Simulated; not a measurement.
# Bilayer CoSI: surface electronic structure, part 3 of 4

Wanted: the bands by layer, the work function or ionisation potential, and valence spectra of bilayer CoSI. Spin–orbit coupling is left out of the bands unless a step names it.

DFT, LDA, plane-wave PAW, default files, scalar-relativistic.

So far, work function, upper face (eV): step 3 (relaxation) 5.98.

**4. Bands by layer (continued)**

A(k,E), total, spin up over k along the path and E. Zero: Fermi level.

Values in eV⁻¹, 12 rows by 16 columns, each cell a mean:
```
1.36 1.67 1.74 1.78 2.70 3.25 2.88 3.17 2.92 2.43 2.27 2.29 2.32 2.22 1.80 1.37
2.07 2.02 2.60 2.91 2.37 2.10 1.47 1.72 2.11 2.18 2.12 2.11 2.10 2.23 1.92 2.06
2.35 2.42 2.22 2.64 2.81 2.29 2.43 2.30 2.77 2.52 1.91 1.29 0.81 1.18 2.25 2.35
4.75 4.45 4.21 4.02 4.00 4.21 4.73 4.47 3.84 4.38 4.92 5.17 5.46 4.96 4.49 4.75
1.70 1.90 2.38 2.58 2.52 3.91 4.75 4.62 3.21 2.37 1.93 1.62 1.52 1.83 1.90 1.71
1.79 2.33 2.26 2.20 2.97 2.92 1.55 2.01 3.19 2.85 2.78 2.43 2.42 2.27 2.16 1.80
3.22 2.78 2.60 2.36 2.15 0.65 0.57 0.57 1.40 2.28 2.84 4.07 4.43 3.72 3.21 3.23
2.26 2.12 2.38 3.17 3.43 3.88 4.01 3.98 3.59 3.16 2.91 2.67 2.62 2.89 2.00 2.24
1.41 2.13 2.30 2.37 1.74 1.67 1.64 1.65 1.69 2.00 1.48 1.25 1.28 1.78 2.51 1.42
2.69 2.11 2.40 1.98 1.29 0.48 0.31 0.36 0.88 1.62 1.68 1.23 0.81 0.91 1.86 2.76
2.84 2.73 1.81 0.95 0.92 1.04 1.06 1.06 1.00 0.97 1.82 1.38 1.02 1.04 1.57 2.71
0.42 0.36 0.19 0.12 0.11 0.12 0.14 0.13 0.11 0.12 0.25 1.30 1.94 1.87 1.25 0.47
```
Columns: k along the path (Å⁻¹) from 0 to 2.79; rows upwards: E (eV) from -7.7 to 1.61.

A(k,E), total, spin dn over k along the path and E. Zero: Fermi level.

Ten even steps from '_' (0.08 eV⁻¹) to '@' (6.31 eV⁻¹), each cell a mean:
```
::::::::::::::::--==++++++++==--::--::::------------::::::::
..::::----::--==++++++--::--++**++==========----------::::..
====------==++==----::......::::----::::------====------====
......::--------====--::::::----------::::::......::--......
----==------==++==--------------==------::..______..::------
++==============++++++******++++**##**======------========++
%%########********++**######**++++**##@@@@@@@@@@@@########%%
********++++++++++++++##%%##++++++==----==++++**************
........::--------==##%%##%%%%++--------::..................
::----------::::==##**::::::++##**++==::::--------------::::
::::--==------======::::::::::==----==++++======--------::::
##**++++====--::==..__________..------++**####****++++++**##
::::::--------==::..............::==------==**##**++==----::
====------==++++++++++++**++++++++++++++++++++++++==----====
::::::::========++++**********++++==::::::......::==--..::::
::::--==--::----::::::--::--::::::----........::::--++--::::
..::------==--..::::..______..::::..--==::::........::==::..
====--::------::..______________..::::..::....____....::++==
++==--++==--::::::::....__......::::----....::::::::::::--++
======--::..________............______::--::..____....::====
......__________________________________..----------==--....
____________________________________________::::::..________
```
Columns: k along the path (Å⁻¹) from 0 to 2.79; rows upwards: E (eV) from -7.7 to 1.61.

A(k,E), top over k along the path and E. Zero: Fermi level.

Ten even steps from '_' (0.05 eV⁻¹) to '@' (6.67 eV⁻¹), each cell a mean:
```
::::::::::::::::--====------==--::::::----------==----::::::
....::::::------==--::......::==----------------::::--::....
==----::::::--::::....______....::::................::::--==
........::::::::----::......::------::....__________........
::--------======------======------------::..______....::::::
====------==================--====++++========--==++++======
########**++++++==----------------==++##%%@@@@@@@@##########
----------------------++##**==------::::::------======------
........::--::....--++++==++++==::::::::::..................
--------::......--==--......::------::....::::::::::--------
::::----::::----::::..........::::..::--========--------::::
++++==------::::::______________::::::--==++++++++======++++
..::::::::::----..______________..----::::::------------::..
::::::::::::========++******++====--====----::::::......::::
........::::::::--====------====--::......________..........
::::::........::::..............::::..______........::::::::
____....::....______________________..............__....____
............____________________________..____________......
..................______________........____................
........________________________________..______________....
__________________________________________..______....______
____________________________________________________________
```
Columns: k along the path (Å⁻¹) from 0 to 2.79; rows upwards: E (eV) from -7.7 to 1.61.

A(k,E), middle over k along the path and E. Zero: Fermi level.

Values in eV⁻¹, 12 rows by 16 columns, each cell a mean:
```
0.56 0.68 0.73 0.80 1.32 1.59 1.44 1.56 1.45 1.21 1.05 1.00 1.00 0.96 0.75 0.56
0.91 0.88 1.11 1.29 1.11 1.23 1.01 1.11 1.03 0.89 0.84 0.82 0.80 0.87 0.82 0.90
0.46 0.56 0.64 0.93 1.14 0.99 1.25 1.08 1.17 0.90 0.60 0.38 0.23 0.31 0.53 0.46
1.00 0.98 1.01 1.14 1.48 2.04 2.89 2.47 1.62 1.58 1.47 1.34 1.35 1.18 0.98 1.00
0.47 0.51 0.80 1.06 1.04 1.57 1.46 1.69 1.36 1.01 0.78 0.58 0.46 0.52 0.52 0.47
0.71 1.10 1.13 1.06 1.40 1.37 0.62 0.86 1.51 1.31 1.33 1.11 1.11 1.02 0.96 0.71
1.91 1.54 1.34 1.16 1.15 0.30 0.24 0.25 0.74 1.19 1.37 1.92 2.04 1.79 1.73 1.92
1.26 1.20 1.32 1.77 1.78 1.87 1.90 1.89 1.80 1.75 1.86 1.99 2.10 1.96 1.13 1.25
0.65 1.11 1.30 1.39 1.04 0.89 0.80 0.84 0.93 1.10 0.80 0.71 0.73 1.19 1.53 0.66
1.94 1.53 1.77 1.56 0.87 0.29 0.17 0.21 0.56 1.20 1.03 0.72 0.52 0.62 1.46 2.01
2.48 2.41 1.63 0.78 0.69 0.75 0.75 0.75 0.73 0.77 1.61 1.18 0.76 0.81 1.32 2.36
0.38 0.31 0.15 0.09 0.07 0.08 0.09 0.08 0.07 0.08 0.19 1.10 1.67 1.60 1.08 0.42
```
Columns: k along the path (Å⁻¹) from 0 to 2.79; rows upwards: E (eV) from -7.7 to 1.61.

A(k,E), bottom over k along the path and E. Zero: Fermi level.

Ten even steps from '0' (0.06 eV⁻¹) to '9' (4.25 eV⁻¹), each cell a mean:
```
111101111234653211111111111111
112221124565456654433333222211
333345543331112233334566653233
112344333322222322333322245211
444322333111111232221100012444
554444444444444456543211233455
776677777678987667899988866677
999876655556765554445788889999
111122333479998433222111111111
111124335883237875522222221111
112332344522222434554222221111
444433324200000132257865554444
322222332100000023223478743333
543223444443333444443444564445
222244454456765445211111133222
123642421133333212411111125321
125335323310001332363211111521
552234331000000013323210011255
533543222211111122221222222125
455310000011221100023210011344
010000000000000000001333334310
000000000000000000000022211000
```
Columns: k along the path (Å⁻¹) from 0 to 2.79; rows upwards: E (eV) from -7.7 to 1.61.

Peaks of A(k,E) at the labelled points: for each region the eleven nearest the zero at most, each over 6 % of that point's highest, and the highest may be left out; weight and spread sum the levels within three half widths or 0.3 eV, so near peaks share levels. Peaks of the spectral function, the first 40 of 120 rows:

```
point  weight on  E (eV)  A (1/eV)  weight near the peak  rms spread of levels (eV)
    K      total    -6.6     7.318                     6                       0.22
    K      total   -6.08     8.186                     6                      0.164
    K      total   -4.82     5.103                     2                          0
    K      total   -4.26     5.829                     4                      0.158
    K      total   -3.96     5.945                     4                      0.158
    K      total   -3.24     11.96                     6                      0.056
    K      total    -2.4     5.196                     2                          0
    K      total   -1.34     13.29                    10                       0.18
    K      total   -0.56     7.494                     6                      0.226
    K      total    0.68       8.9                     4                      0.009
    K      total    1.56      4.62                     2                          0
    K        top    -6.6     1.183                 0.965                      0.224
    K        top   -6.08     1.553                 1.045                      0.156
    K        top   -4.82     2.745                 1.186                          0
    K        top   -4.26       1.6                 0.956                      0.158
    K        top   -3.96     1.565                 0.956                      0.158
    K        top   -3.26     4.883                 2.497                      0.058
    K        top    -2.4     3.706                  1.58                          0
    K        top   -1.22     7.399                   3.9                      0.087
    K        top   -0.58     3.874                 2.222                      0.152
    K        top    0.68     4.181                 1.883                      0.009
    K        top    1.56     2.247                 0.978                          0
    K     middle    -6.7     3.375                 1.962                      0.091
    K     middle   -6.62     3.355                 2.483                      0.199
    K     middle   -6.06     3.523                  2.13                      0.136
    K     middle   -4.82     1.012                 0.344                          0
    K     middle   -4.26       2.1                 1.088                       0.13
    K     middle   -3.24     3.802                 1.954                      0.056
    K     middle   -2.42     0.645                 0.202                          0
    K     middle   -1.42     1.536                 0.805                        0.1
    K     middle   -0.94     0.993                 0.782                      0.262
    K     middle    0.68     2.028                 0.929                      0.009
    K     middle    1.56     0.919                 0.398                          0
    K     bottom   -5.84     3.053                  2.49                      0.187
    K     bottom   -4.82     1.196                 0.418                          0
    K     bottom   -4.24     1.919                 1.795                      0.147
    K     bottom   -3.96      3.02                 1.795                      0.147
    K     bottom   -3.22     2.615                 1.192                      0.043
    K     bottom    -2.4      0.67                 0.163                          0
    K     bottom    -1.4     6.377                 2.982                      0.041
```

The DOS has structure finer than the step of the table below, so its rows give means over 1 eV, whole bins alone (the curve runs from -17.9 to 4.72 eV). Peaks (eV: height): total -4.2: 9.08, -3.3: 7.92, -1.3: 13.8, 1.3: 6.40; Co 3d -4.2: 3.13, -1.3: 12.1; I 5p -6.2: 2.33, -5.3: 2.59, -4.2: 2.11, -3.2: 2.15; S 3p -6.2: 1.74, -4.2: 3.49, -3.3: 3.13, 1.3: 2.07; S 3s -13.1: 3.85, -12.5: 5.00.

* holds the states left over by the projection beside any projected weight of its own. The DOS by E, zero at the Fermi level; means over each step; 7 of 8 lines; values in states/eV/cell:

```
E (eV)   total    Co 3d     I 5p     S 3p     S 3s    Co 4s   Co 4p*
   -17       0        0        0        0        0        0        0
   -16   0.400   6.5e-4  0.00669  0.00742   0.0534   0.0925   2.6e-4
   -15    1.55  0.00845   0.0484   0.0387    0.168    0.207  0.00205
   -14    2.20   0.0337   0.0454   0.0377    0.217   0.0735  0.00343
   -13    2.86    0.110   0.0759   0.0201     2.11    0.117  0.00405
   -12   0.996   0.0444   0.0168   0.0101    0.794   0.0337  0.00152
   -11       0        0        0        0        0        0        0
   -10       0        0        0        0        0        0        0
    -9       0        0        0        0        0        0        0
    -8  0.0236  0.00132   0.0148  0.00438   4.7e-4  0.00240   1.7e-4
    -7    2.11    0.138     1.22    0.475   0.0465    0.185   0.0195
    -6    3.28    0.335     1.64    0.991   0.0770    0.149   0.0374
    -5    3.70    0.601     1.81    0.978   0.0717    0.113   0.0663
    -4    5.84     1.98     1.52     2.10   0.0286   0.0821   0.0924
    -3    5.78     1.95     1.57     2.02   0.0447   0.0518    0.117
    -2    4.03     2.47    0.702    0.696   0.0258   0.0262   0.0926
    -1    9.47     7.32    0.907    0.911   0.0393   0.0811    0.190
     0    3.76     1.99    0.560    0.992   0.0595   0.0264    0.108
     1    5.36     2.30     1.16     1.64   0.0514   0.0218    0.168
     2   0.646    0.253    0.153    0.221  0.00123  0.00120   0.0150
     3  0.0724   9.9e-4  0.00159  0.00271  0.00128   0.0108   0.0545
     4    1.92   0.0497   0.0799   0.0955   0.0151    0.323     1.35
```

Sums over each group's atoms; a table of it gives point samples, which can step over narrow peaks. The DOS of the group by E, zero at the Fermi level; 7 of 12 lines; values in states/eV:

```
E (eV)  other layers: Co 3d  layer 2: Co 3d  other layers: I 5p  other layers: S 3p  layer 3: I 5p  layer 1: S 3p  layer 1: S 3s
   -17                    0               0                   0                   0              0              0              0
   -16               1.2e-4          2.7e-4             0.00171              9.8e-4        0.00199        0.00415         0.0121
   -15              0.00290         0.00473              0.0247              0.0267         0.0294         0.0143         0.0501
   -14               0.0250          0.0252              0.0259              0.0322         0.0141         0.0154         0.0250
   -13                0.156         0.00550              0.0334              0.0118         0.0642        0.00695          0.146
   -12                    0          2.5e-4                   0              4.5e-6         1.1e-4         5.7e-5        0.00451
   -11                    0               0                   0                   0              0              0              0
   -10                    0               0                   0                   0              0              0              0
    -9                    0               0                   0                   0              0              0              0
    -8                    0               0              2.5e-5              1.2e-5         3.2e-5         4.8e-6              0
    -7               0.0755          0.0758               0.547               0.410          0.872          0.101         0.0363
    -6                0.195           0.106               0.862               0.815          0.748          0.283         0.0250
    -5                0.210           0.258               0.880               0.337          0.782          0.547         0.0308
    -4                0.997            1.11               0.942               0.903          0.691           1.06         0.0119
    -3                0.889            1.19               0.936               0.848          0.820           1.31         0.0280
    -2                0.701           0.838               0.215               0.141          0.372          0.344        0.00717
    -1                 3.43            3.85               0.680               0.517          0.511          0.590         0.0184
     0                0.794           0.757               0.260               0.325          0.168          0.574        0.00412
     1                0.882            1.24               0.418               0.809          0.705          0.768         0.0533
     2              0.00270          0.0138             0.00110             0.00275        0.00722         0.0124              0
     3                    0               0              1.5e-5              4.0e-5         4.5e-6         2.0e-6              0
     4               0.0408          0.0102              0.0588              0.0765         0.0132         0.0119        0.00180
```

This run's widths, added to any smearing of the DOS itself: Gaussian 0.1 eV, Lorentzian 0.2 eV plus 0.03 an eV of depth. The intensity by binding energy, zero at the Fermi level; values in % of the maximum within 13 eV:

```
binding energy (eV)  21.2 eV  40.8 eV  1486.7 eV  2150 eV  5950 eV
                 -1     2.18     1.36       1.79     2.09     1.80
                  0     23.0     13.9       17.2     19.3     14.9
                  1     94.5     79.9       86.6     91.5     59.6
                  2     45.1     26.1       35.0     41.0     35.1
                  3     84.2     29.4       54.0     70.2     73.7
                  4     79.5     26.4       51.1     66.9     71.2
                  5     59.5     11.5       38.4     57.9     76.7
                  6     51.8     7.28       33.5     52.1     71.3
                  7     36.0     4.49       23.7     38.1     53.9
                  8     4.21    0.747       3.22     5.02     6.98
                  9     1.56    0.408       1.75     2.70     3.81
                 10    0.889    0.361       1.86     2.90     4.19
                 11    0.591    0.535       3.33     5.21     7.47
                 12        -     2.72       16.7     25.8     34.2
                 13        -     4.73       43.2     68.3     96.8
                 14        -     1.90       35.7     62.6      124
                 15        -     1.16       23.0     40.4     79.6
                 16        -    0.471       8.23     14.3     27.5
                 17        -    0.161       2.00     3.41     6.30
```

Maxima picked by a test of local sharpness, so broad peaks and shoulders can be missing; peaks within 0.45 eV of a curve's cut are left out. Valence peaks, by row:

```
photon energy (eV)  binding energy (eV)  height (% of the maximum within 13 eV)  main shell  its share (%)
              21.2                  6.2                                   57.76        I 5p          67.52
              21.2                  5.2                                    60.7        I 5p          65.69
              21.2                  4.2                                   91.86        I 5p          41.64
              21.2                  3.2                                   90.87        S 3p          41.46
              21.2                  2.4                                   62.31        I 5p          37.93
              21.2                  1.2                                     100       Co 3d          70.45
              40.8                 12.5                                   7.942        S 3s          76.76
              40.8                  6.2                                   7.941       Co 3d          49.25
              40.8                 4.15                                   29.09       Co 3d          80.35
              40.8                 3.15                                    29.7       Co 3d          80.36
              40.8                  2.3                                   28.75       Co 3d          87.82
              40.8                 1.25                                     100       Co 3d          97.76
              1487                 14.1                                    36.4        I 5s          76.41
              1487                13.05                                   43.47        S 3s          73.45
              1487                12.55                                   49.51        S 3s          80.07
              1487                  6.2                                   36.62        I 5p          65.49
              1487                 5.25                                   40.06        I 5p          62.87
              1487                  4.2                                   58.93        I 5p          40.74
              1487                  3.2                                   57.12        I 5p          40.22
              1487                 2.35                                   44.21       Co 3d          48.64
              1487                 1.25                                     100       Co 3d             84
              2150                 14.1                                   64.12        I 5s          79.69
              2150                13.05                                   68.91        S 3s          70.76
              2150                12.55                                   76.11        S 3s          78.09
              2150                  6.2                                   57.05        I 5p          73.34
              2150                 5.25                                   61.64        I 5p          71.58
              2150                 4.25                                   77.51        I 5p           54.8
              2150                  3.2                                   74.66        I 5p          54.08
              2150                 2.35                                   54.35        I 5p          47.33
              2150                 1.25                                     100       Co 3d          74.77
              5950                14.15                                   127.7        I 5s          87.88
              5950                 13.1                                   99.14        S 3s          57.36
              5950                12.55                                     100        S 3s          67.73
              5950                  6.2                                   77.93        I 5p          82.87
              5950                 5.25                                   83.82        I 5p          81.87
              5950                 4.25                                   83.13        I 5p          79.35
              5950                  3.2                                   78.77        I 5p          80.24
              5950                 0.95                                    60.5        I 5p          65.71
```

The run (SCF, states at listed k-points, fields at the nuclei and DOS, LDA, spin-polarised, CoSI, 6 atoms, k-mesh 12×12×1, cutoff 420 eV) took 33 s on 4 threads of Intel Xeon 6975P-C (Granite Rapids), shared host.

[end of part 3 of 4]

[Logs are printed without paths, hosts, clocks, repeated set-up lines and the standing remarks that a program may print on its own settings, such as how far it seeks lower states.]

[Hosts, paths, dates, database ids (printed as entryN), source tags and the programs' standing remarks are cut or masked in the printed files.]

[Maps of the electrostatic potential energy from the program leave out the sawtooth potential of an applied field or a dipole correction, so their vacuum need not be flat; work functions include it.]
